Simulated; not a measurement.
# CdCl2 (model structure): what the settings do to the optical spectrum

Settings are changed, step by step, from a base run on CdCl2 (model structure). The structure is a model built here, which may or may not match a known phase.

Method: DFT, PBE, plane-wave PAW, default files, scalar-relativistic, independent-particle optical response without local fields.

This is a report of a sequence of runs, with most program output left out.

## (1) The starting structure

The cell holds 3 atoms: 1 Cd and 2 Cl. Its edges and angles: a = 3.925 Å, b = 3.925 Å, c = 29.459 Å, α = 90.0°, β = 90.0°, γ = 90.0°. All Zn replaced by Cd in a single layer of ZnCl2. Vacuum lies along c. The height across the vacuum is the one that the program set for its solve, not the one typed.

Coordinates:

```cif
data_structure
_symmetry_space_group_name_H-M 'P 1'
_symmetry_Int_Tables_number 1
_cell_length_a 3.9247
_cell_length_b 3.9247
_cell_length_c 29.4590
_cell_angle_alpha 90.000
_cell_angle_beta 90.000
_cell_angle_gamma 90.000
_cell_volume 453.77
loop_
_atom_site_label
_atom_site_type_symbol
_atom_site_fract_x
_atom_site_fract_y
_atom_site_fract_z
_atom_site_occupancy
Cd1 Cd 0.00000 0.00000 0.31684 1
Cl2 Cl 0.50000 0.00000 0.36486 1
Cl3 Cl 0.00000 0.50000 0.26881 1
```

## (2) Relaxation

The structure was built or cut out here, so it is relaxed before any spectrum is computed.

This step: DFT, PBE, plane-wave PAW, default files, scalar-relativistic, relaxation.

Input file input.yaml:

```yaml
crystal:
  lattice:
    - [3.92472393, 0.0, 0.0]
    - [0.0, 3.92472393, 0.0]
    - [0.0, 0.0, 18.6675]
  atoms:
    - { symbol: Cd, position: [0.0, 0.0, 0.5] }
    - { symbol: Cl, position: [0.5, 0.0, 0.57578716] }
    - { symbol: Cl, position: [0.0, 0.5, 0.42421284] }
  periodic: [true, true, false]
kpoints:
  mp_grid: { grid: [7, 7, 1] }
scf:
  occupations: { method: fermi_dirac, width: 0.05 }
hamiltonian:
  xc: pbe
  pseudopotentials: { kind: paw }
output:
  forces: true
  stress: true
relax:
  f_tol: 0.02
  max_steps: 50
  cell: {}
```

On the command line:

```sh
dft run input.yaml --threads 4 --pin off --max-ram 8192MiB --backend cpu --events-out ev --progress --plain --runs-dir out
```

Run time: 20 s. Hardware: 4 threads of AMD EPYC 7R43, shared host; peak memory 0.73 GiB; 67 s of CPU time.

With the open boundary the program solves in a cell lengthened to 29.5 Å along the normal; volumes below are of that cell.

Step by step:

```
step  energy less that of the first step (eV)  largest force component (eV/Å)  volume (Å³)
   1                                   0.0000                          0.8314       453.77
   2                                  -0.1132                          0.0461       462.76
   3                                  -0.1183                          0.0110       468.80
   4                                  -0.1241                          0.0499       483.59
   5                                  -0.1248                          0.0261       488.43
   6                                  -0.1250                          0.0009       489.12
  7*                                  -0.1258                          0.0009       489.12
```

Relaxation steps marked * repeat the geometry before them on a plane-wave basis chosen anew for their cell, so energy and pressure can jump there.

Forces are held to the 8 operations that the run works with; a distortion that breaks them can't arise in this run.

```csv
cell as run,before,after,change
a (Å),3.925,4.075,+3.8 %
b (Å),3.925,4.075,+3.8 %
```

The atoms that moved most (Å, along periodic axes as changes of fractional coordinates times the final cell, across vacuum about the mean position):

```csv
atom,dx,dy,dz,length
Cl3,0.000,0.000,-0.049,0.049
Cl2,0.000,0.000,0.049,0.049
```

Final coordinates:

```xyz
3
Lattice="4.0747 0.0000 0.0000 0.0000 4.0747 0.0000 0.0000 0.0000 29.4590" Properties=species:S:1:pos:R:3
Cd    0.0000    0.0000    9.3338
Cl    2.0374    0.0000   10.7973
Cl    0.0000    2.0374    7.8702
```

The relaxation ends with a largest force component of 8.6e-4 eV/Å.

## (3) Spectrum

The spectrum is a sum over vertical transitions between filled and empty bands at the fixed density, so many empty bands are needed.

This step: DFT, PBE, plane-wave PAW, default files, scalar-relativistic, independent-particle optical response without local fields.

Input file input.yaml:

```yaml
crystal:
  lattice:
    - [4.0747388429, 0.0, 0.0]
    - [0.0, 4.0747388429, 0.0]
    - [0.0, 0.0, 17.93]
  atoms:
    - { symbol: Cd, position: [0.0, 0.0, 0.5] }
    - { symbol: Cl, position: [0.5, 0.0, 0.5816279707] }
    - { symbol: Cl, position: [0.0, 0.5, 0.4183720293] }
kpoints:
  mp_grid: { grid: [7, 7, 1] }
scf:
  occupations: { method: fixed }
hamiltonian:
  xc: pbe
  pseudopotentials: { kind: paw }
output:
  optics:
    e_range: [0, 10]
    de: 0.05
    sigma: 0.05
    nscf_kmesh: { grid: [12, 12, 1] }
    bands: { spectra_wanted_up_to: 10 }
```

Elapsed: 32 s, on 4 threads; peak memory 0.92 GiB.

This step gave:

```
static polarisability along x                         : 1.040 Å
onset (0.5 % absorbance, or the direct gap if higher) : 3.646 eV
strongest absorbance peak                             : 8.120 eV
peak absorbance                                       : 12.52 %
least direct gap on the mesh                          : 3.646 eV
bands summed                                          : 37
spectra valid up to                                   : 13.93 eV
program's estimate of the k-sum error in Im epsilon   : 0.18 %
electrons in the f-sum                                : 11.88
```

The absorbance of the free sheet, E ∥ x or y has structure finer than the step of the table below, so its rows give means over 0.25 eV, whole bins alone (the curve runs from 0 to 10 eV). Peaks (eV: height): 5.400: 7.55, 6.950: 5.17, 8.100: 12.3, 8.650: 9.48.

Absorbance of the free sheet, E ∥ x or y against photon energy; means over each step:

| photon energy (eV) | absorbance of the free sheet, E ∥ x or y (%) |
| --- | --- |
| 3.25 | 0 |
| 3.50 | 0.0663 |
| 3.75 | 1.31 |
| 4.00 | 1.42 |
| 4.25 | 1.39 |
| 4.50 | 1.55 |
| 4.75 | 2.37 |
| 5.00 | 2.64 |
| 5.25 | 4.81 |
| 5.50 | 5.29 |
| 5.75 | 3.16 |
| 6.00 | 2.62 |
| 6.25 | 2.79 |
| 6.50 | 2.56 |
| 6.75 | 2.62 |
| 7.00 | 3.92 |
| 7.25 | 2.99 |
| 7.50 | 4.04 |
| 7.75 | 6.90 |
| 8.00 | 9.61 |
| 8.25 | 9.31 |
| 8.50 | 6.22 |
| 8.75 | 8.41 |
| 9.00 | 7.65 |
| 9.25 | 4.73 |
| 9.50 | 6.91 |
| 9.75 | 7.83 |

## (4) Coarser mesh, 6×6×1

The spectrum is a sum over the zone, so the mesh is the first thing to converge.

Edit input.yaml of step 3 so:

```diff
@@ -21,3 +21,3 @@
     sigma: 0.05
-    nscf_kmesh: { grid: [12, 12, 1] }
+    nscf_kmesh: { grid: [6, 6, 1] }
     bands: { spectra_wanted_up_to: 10 }
```

Run time: 21 s. Hardware: 4 threads; peak memory 0.86 GiB.

Numbers from this step:

* static polarisability along x: 1.041 Å
* strongest absorbance peak: 8.121 eV
* peak absorbance: 12.53 %
* program's estimate of the k-sum error in Im epsilon: 0.25 %

The absorbance of the free sheet has structure finer than the step of the table below, so its rows give means over 0.25 eV, whole bins alone (the curve runs from 0 to 10 eV). Peaks (eV: height): base run 5.400: 7.55, 6.950: 5.17, 8.100: 12.3, 8.650: 9.48; coarser mesh, 6×6×1 5.400: 7.56, 6.950: 5.18, 8.100: 12.3, 8.650: 9.49.

The runs together. Table of absorbance of the free sheet by photon energy; means over each step:

```
photon energy (eV)  base run (%)  coarser mesh, 6×6×1 (%)
              3.25             0                        0
              3.50        0.0663                   0.0663
              3.75          1.31                     1.31
              4.00          1.42                     1.42
              4.25          1.39                     1.39
              4.50          1.55                     1.55
              4.75          2.37                     2.37
              5.00          2.64                     2.64
              5.25          4.81                     4.81
              5.50          5.29                     5.29
              5.75          3.16                     3.16
              6.00          2.62                     2.62
              6.25          2.79                     2.79
              6.50          2.56                     2.56
              6.75          2.62                     2.61
              7.00          3.92                     3.92
              7.25          2.99                     2.99
              7.50          4.04                     4.04
              7.75          6.90                     6.90
              8.00          9.61                     9.61
              8.25          9.31                     9.31
              8.50          6.22                     6.22
              8.75          8.41                     8.41
              9.00          7.65                     7.65
              9.25          4.73                     4.73
              9.50          6.91                     6.90
              9.75          7.83                     7.82
```

The static polarisability stays at 1.04 Å, the least direct gap stays at 3.65 eV, the onset stays at 3.65 eV and the strongest peak stays at 8.12 eV, in 65 % of the base run's time.

## (5) Results

```json
{"static polarisability along x": "1.04 Å", "onset (0.5 % absorbance, or the direct gap if higher)": "3.65 eV", "strongest absorbance peak": "8.12 eV", "peak absorbance": "12.5 %"}
```

The static polarisability changes by under 1 % in “coarser mesh, 6×6×1”. In the base run the highest peak of the absorbance is 12.5 % of normally incident light, at 8.12 eV (E ∥ x, up to 10 eV). Excitons and phonon-assisted transitions are missing, and so are local fields; PBE gaps are as a rule too small, which pulls the onset down and the polarisability up. In the base run ε includes the program's bounded estimate of what the bands above those summed add. In the base run the cell is 17.9 Å high, and the in-plane polarisability is (ε − 1) times that height over 4π; a run in another cell uses its own height.

[Logs are printed without paths, hosts, clocks, repeated set-up lines and the standing remarks that a program may print on its own settings, such as how far it seeks lower states.]

[Hosts, paths, dates, database ids (printed as entryN), source tags and the programs' standing remarks are cut or masked in the printed files.]
